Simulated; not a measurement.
# FeSb2: which magnetic order is lowest

Does FeSb2 prefer parallel or opposed moments?

Method: PBE; plane-wave spin-polarised DFT, collinear, PAW, self-consistent single point; PAW set soft_1.

Most raw output is cut from this account.

## (1) The structure

It takes space group Pnnm (No. 58, orthorhombic). Conventional cell: a = 5.823 Å, b = 6.523 Å, c = 3.194 Å, α = 90.00°, β = 90.00°, γ = 90.00°. Nearest to Fe lie 6 Sb at 2.57 to 2.59 Å. Nearest to Sb lie 3 Fe at 2.57 to 2.59 Å. Farther neighbours are not listed.

Coordinates:

```cif
data_structure
_symmetry_space_group_name_H-M 'P 1'
_symmetry_Int_Tables_number 1
_cell_length_a 5.8230
_cell_length_b 6.5230
_cell_length_c 3.1940
_cell_angle_alpha 90.000
_cell_angle_beta 90.000
_cell_angle_gamma 90.000
_cell_volume 121.32
loop_
_atom_site_label
_atom_site_type_symbol
_atom_site_fract_x
_atom_site_fract_y
_atom_site_fract_z
_atom_site_occupancy
Fe1 Fe 0.00000 0.00000 0.00000 1
Fe2 Fe 0.50000 0.50000 0.50000 1
Sb3 Sb 0.18820 0.64370 0.00000 1
Sb4 Sb 0.81180 0.35630 0.00000 1
Sb5 Sb 0.68820 0.85630 0.50000 1
Sb6 Sb 0.31180 0.14370 0.50000 1
```

## (2) Start 1: ferro ++

The first start has every moment pointing the same way.

The input, input.yaml:

```yaml
crystal:
  lattice:
    - [5.823, 0.0, 0.0]
    - [0.0, 6.523, 0.0]
    - [0.0, 0.0, 3.194]
  atoms:
    - { symbol: Fe, position: [0.0, 0.0, 0.0], spin: 2.8 }
    - { symbol: Fe, position: [0.5, 0.5, 0.5], spin: 2.8 }
    - { symbol: Sb, position: [0.1882, 0.6437, 0.0] }
    - { symbol: Sb, position: [0.8118, 0.3563, 0.0] }
    - { symbol: Sb, position: [0.6882, 0.8563, 0.5] }
    - { symbol: Sb, position: [0.3118, 0.1437, 0.5] }
magnetization:
  spin_polarized: true
kpoints:
  mp_grid: { grid: [6, 6, 10] }
hamiltonian:
  xc: pbe
  pseudopotentials: { kind: paw, paw: { folder: soft_1 } }
scf:
  occupations: { method: fermi_dirac, width: 0.05 }
  lower_state_search: "off"
checkpoint:
  write: ground.run
  compress: false
  write_wavefunctions: false
  write_every: 100000
```

The run is started by

```bash
$ dft run input.yaml --threads 8 --pin off --max-ram 15360MiB --backend cpu --events-out ev --progress --plain --runs-dir out
```

Wall time 2 min (8 threads of Arm Neoverse V2, shared host); peak memory 3.5 GiB.

The site moment vanishes on all atoms.

The run ends non-magnetic by the rule used here (no moment over 0.15 μB; the largest is 0.000).

## (3) Start 2: antiferro q=(0,0,1/2) +−+−

Wavevectors q are in fractions of the reciprocal vectors of the first cell as typed.

Opposed moments come next; the k mesh has the same density, so that energies compare.

The cell is doubled to 12 atoms to hold this order.

input.yaml, the sections that differ from step 2:

```yaml
crystal:
  lattice:
    - [5.823, 0.0, 0.0]
    - [0.0, 6.523, 0.0]
    - [0.0, 0.0, 6.388]
  atoms:
    - { symbol: Fe, position: [0.0, 0.0, 0.0], spin: 2.8 }
    - { symbol: Fe, position: [0.0, 0.0, 0.5], spin: -2.8 }
    - { symbol: Fe, position: [0.5, 0.5, 0.25], spin: 2.8 }
    - { symbol: Fe, position: [0.5, 0.5, 0.75], spin: -2.8 }
    - { symbol: Sb, position: [0.1882, 0.6437, 0.0] }
    - { symbol: Sb, position: [0.1882, 0.6437, 0.5] }
    - { symbol: Sb, position: [0.8118, 0.3563, 0.0] }
    - { symbol: Sb, position: [0.8118, 0.3563, 0.5] }
    - { symbol: Sb, position: [0.6882, 0.8563, 0.25] }
    - { symbol: Sb, position: [0.6882, 0.8563, 0.75] }
    - { symbol: Sb, position: [0.3118, 0.1437, 0.25] }
    - { symbol: Sb, position: [0.3118, 0.1437, 0.75] }
kpoints:
  mp_grid: { grid: [6, 6, 5] }
# magnetization, hamiltonian, scf, checkpoint: as in step 2
```

Wall time 64 s (8 threads); peak memory 2.5 GiB.

Site moment by atom:

```csv
atom,site moment (μB)
Fe1,0.637
Fe2,-0.637
Fe3,0.637
Fe4,-0.637
Sb5,-0.010
Sb6,0.010
Sb7,-0.010
Sb8,0.010
Sb9,-0.010
Sb10,0.010
Sb11,-0.010
Sb12,0.010
```

The run ends antiferromagnetic, with moments up to 0.637 μB, 2.18 meV an atom below the first run in free energy.

## (4) Order 3, typed as antiferro +−

The density is converged from the given moments; the state reached depends on that start.

input.yaml, the sections that differ from step 3:

```yaml
crystal:
  lattice:
    - [5.823, 0.0, 0.0]
    - [0.0, 6.523, 0.0]
    - [0.0, 0.0, 3.194]
  atoms:
    - { symbol: Fe, position: [0.0, 0.0, 0.0], spin: 2.8 }
    - { symbol: Fe, position: [0.5, 0.5, 0.5], spin: -2.8 }
    - { symbol: Sb, position: [0.1882, 0.6437, 0.0] }
    - { symbol: Sb, position: [0.8118, 0.3563, 0.0] }
    - { symbol: Sb, position: [0.6882, 0.8563, 0.5] }
    - { symbol: Sb, position: [0.3118, 0.1437, 0.5] }
kpoints:
  mp_grid: { grid: [6, 6, 10] }
# magnetization, hamiltonian, scf, checkpoint: as in step 3
```

Wall time 23 s (8 threads); peak memory 1.4 GiB; 2.8 min of CPU time.

Site moment by atom:

```csv
atom,site moment (μB)
Fe1,1.24
Fe2,-1.24
Sb3,0.01
Sb4,0.01
Sb5,-0.01
Sb6,-0.01
```

The run ends antiferromagnetic, with moments up to 1.24 μB, 1.13 meV an atom below the first run in free energy.

## (5) Run 4 (antiferro q=(0,1/2,0) +−+−)

The cell is doubled to 12 atoms to hold this order.

input.yaml, the sections that differ from step 4:

```yaml
crystal:
  lattice:
    - [5.823, 0.0, 0.0]
    - [0.0, 13.046, 0.0]
    - [0.0, 0.0, 3.194]
  atoms:
    - { symbol: Fe, position: [0.0, 0.0, 0.0], spin: 2.8 }
    - { symbol: Fe, position: [0.0, 0.5, 0.0], spin: -2.8 }
    - { symbol: Fe, position: [0.5, 0.25, 0.5], spin: 2.8 }
    - { symbol: Fe, position: [0.5, 0.75, 0.5], spin: -2.8 }
    - { symbol: Sb, position: [0.1882, 0.32185, 0.0] }
    - { symbol: Sb, position: [0.1882, 0.82185, 0.0] }
    - { symbol: Sb, position: [0.8118, 0.17815, 0.0] }
    - { symbol: Sb, position: [0.8118, 0.67815, 0.0] }
    - { symbol: Sb, position: [0.6882, 0.42815, 0.5] }
    - { symbol: Sb, position: [0.6882, 0.92815, 0.5] }
    - { symbol: Sb, position: [0.3118, 0.07185, 0.5] }
    - { symbol: Sb, position: [0.3118, 0.57185, 0.5] }
kpoints:
  mp_grid: { grid: [6, 3, 10] }
# magnetization, hamiltonian, scf, checkpoint: as in step 4
```

Run time: 30 s. Hardware: 8 threads; peak memory 2.3 GiB; 3.9 min of CPU time.

The run ends antiferromagnetic, with moments up to 1.09 μB, 1.34 meV an atom above the first run in free energy.

## (6) Start 5: antiferro q=(1/2,0,0) +−+−

This order needs a doubled cell of 12 atoms.

This run holds the same structure in another cell (a 5.823 → 11.646 Å, b 13.046 → 6.523 Å).

input.yaml, the sections that differ from step 5:

```yaml
crystal:
  lattice:
    - [11.646, 0.0, 0.0]
    - [0.0, 6.523, 0.0]
    - [0.0, 0.0, 3.194]
  atoms:
    - { symbol: Fe, position: [0.0, 0.0, 0.0], spin: 2.8 }
    - { symbol: Fe, position: [0.5, 0.0, 0.0], spin: -2.8 }
    - { symbol: Fe, position: [0.25, 0.5, 0.5], spin: 2.8 }
    - { symbol: Fe, position: [0.75, 0.5, 0.5], spin: -2.8 }
    - { symbol: Sb, position: [0.0941, 0.6437, 0.0] }
    - { symbol: Sb, position: [0.5941, 0.6437, 0.0] }
    - { symbol: Sb, position: [0.4059, 0.3563, 0.0] }
    - { symbol: Sb, position: [0.9059, 0.3563, 0.0] }
    - { symbol: Sb, position: [0.3441, 0.8563, 0.5] }
    - { symbol: Sb, position: [0.8441, 0.8563, 0.5] }
    - { symbol: Sb, position: [0.1559, 0.1437, 0.5] }
    - { symbol: Sb, position: [0.6559, 0.1437, 0.5] }
kpoints:
  mp_grid: { grid: [3, 6, 10] }
# magnetization, hamiltonian, scf, checkpoint: as in step 5
```

Wall time 28 s (8 threads); peak memory 2.3 GiB; 3.6 min of CPU time.

The run ends antiferromagnetic, with moments up to 1.06 μB, 4.68 meV an atom above the first run in free energy.

## (7) Energies of the orders

Lowest of the starts tried; no proof of the ground state; «order kept» is no where a typed moment turned over or fell under 0.15 μB. Ranking, by row:

```csv
typed order,final state,order kept,energy over the lowest (meV an atom),energy (meV a magnetic atom),largest moment (μB),net moment (μB a cell),atoms
"antiferro q=(0,0,1/2) +-+-",antiferromagnetic,yes,0,0,0.637,0,12
antiferro +-,antiferromagnetic,yes,1.047,3.142,1.236,0,6
ferro ++,non-magnetic,no,2.176,6.529,0,0,6
"antiferro q=(0,1/2,0) +-+-",antiferromagnetic,yes,3.52,10.56,1.086,0,12
"antiferro q=(1/2,0,0) +-+-",antiferromagnetic,yes,6.855,20.57,1.06,0,12
```

## (8) Do the couplings give these energies?

Couplings from a run on the lowest state (constrained moments), for some of the shells:

```csv
pair,distance (Å),mean J (meV),range within the shell (meV)
Fe–Fe,3.19,-8.55,0
Fe–Fe,4.65,-1.12,0.065
Fe–Fe,5.82,0.803,0
Fe–Fe,6.39,-0.878,0
Fe–Fe,6.49,0.0382,0.058
Fe–Fe,6.52,-1.31,0
Fe–Fe,6.64,-0.128,0
Fe–Fe,7.26,-0.384,0
```

With E = −Σ J e·e over ordered pairs, summed pair by pair out to 11.21 Å, the orders cost (meV a magnetic atom):

```csv
typed order,self-consistent,from the couplings
"antiferro q=(0,0,1/2) +-+-",0.0,0.0
antiferro +-,3.1,26.9
"antiferro q=(0,1/2,0) +-+-",10.6,28.3
"antiferro q=(1/2,0,0) +-+-",20.6,40.0
```

## (9) Results

| Item | Value |
| --- | --- |
| lowest state found | antiferromagnetic (typed antiferro q=(0,0,1/2) +−+−) |
| largest site moment in that state | 0.637 μB |
| net moment a cell in that state | 0 μB |
| next state | antiferromagnetic, 3.14 meV a magnetic atom higher |

In words: Of the runs that finished, the antiferromagnetic state from the start «antiferro q=(0,0,1/2) +−+−» lies lowest, with moments up to 0.637 μB, 3.1 meV a magnetic atom below the next, another antiferromagnetic state. 1 of 5 starts lost or turned typed moments, so their energies belong to the state reached, not the one typed. A coupling run on the lowest state with moments reads a negative rotation (-18 meV a cell at q = (0.00, -0.50, 0.00) of its cell, a point of a coarse mesh), so another order, collinear or not, may lie lower; for orders in the ranking the self-consistent energies outweigh this reading. The couplings rank the orders as the self-consistent runs do, but miss their sizes by more than the largest. These are free energies at a smearing of 0.05 eV.

Caveats: Only free energies at a smearing of 0.05 eV are compared; with states at the Fermi level the differences shift at zero width. Only the starts of this study were tried, which is no proof of the ground state: further patterns and wavevectors are not in the ranking. The cell is a database entry; whether it is the phase that this substance takes at low temperature was not checked, so the results belong to this structure alone. The program's own search for lower states was off in the run that this rests on.

[Logs and program files are shortened in this print: banners, set-up blocks, solver, clock and traceback lines can be left out without a mark of their own.]

[Logs are printed without paths, hosts, clocks, repeated set-up lines and the standing remarks that a program may print on its own settings, such as how far it seeks lower states.]

[Hosts, paths, dates, database ids (printed as entryN), source tags and the programs' standing remarks are cut or masked in the printed files.]

[Where a cell is said to come from a database of computed structures, the database is the Materials Project.]
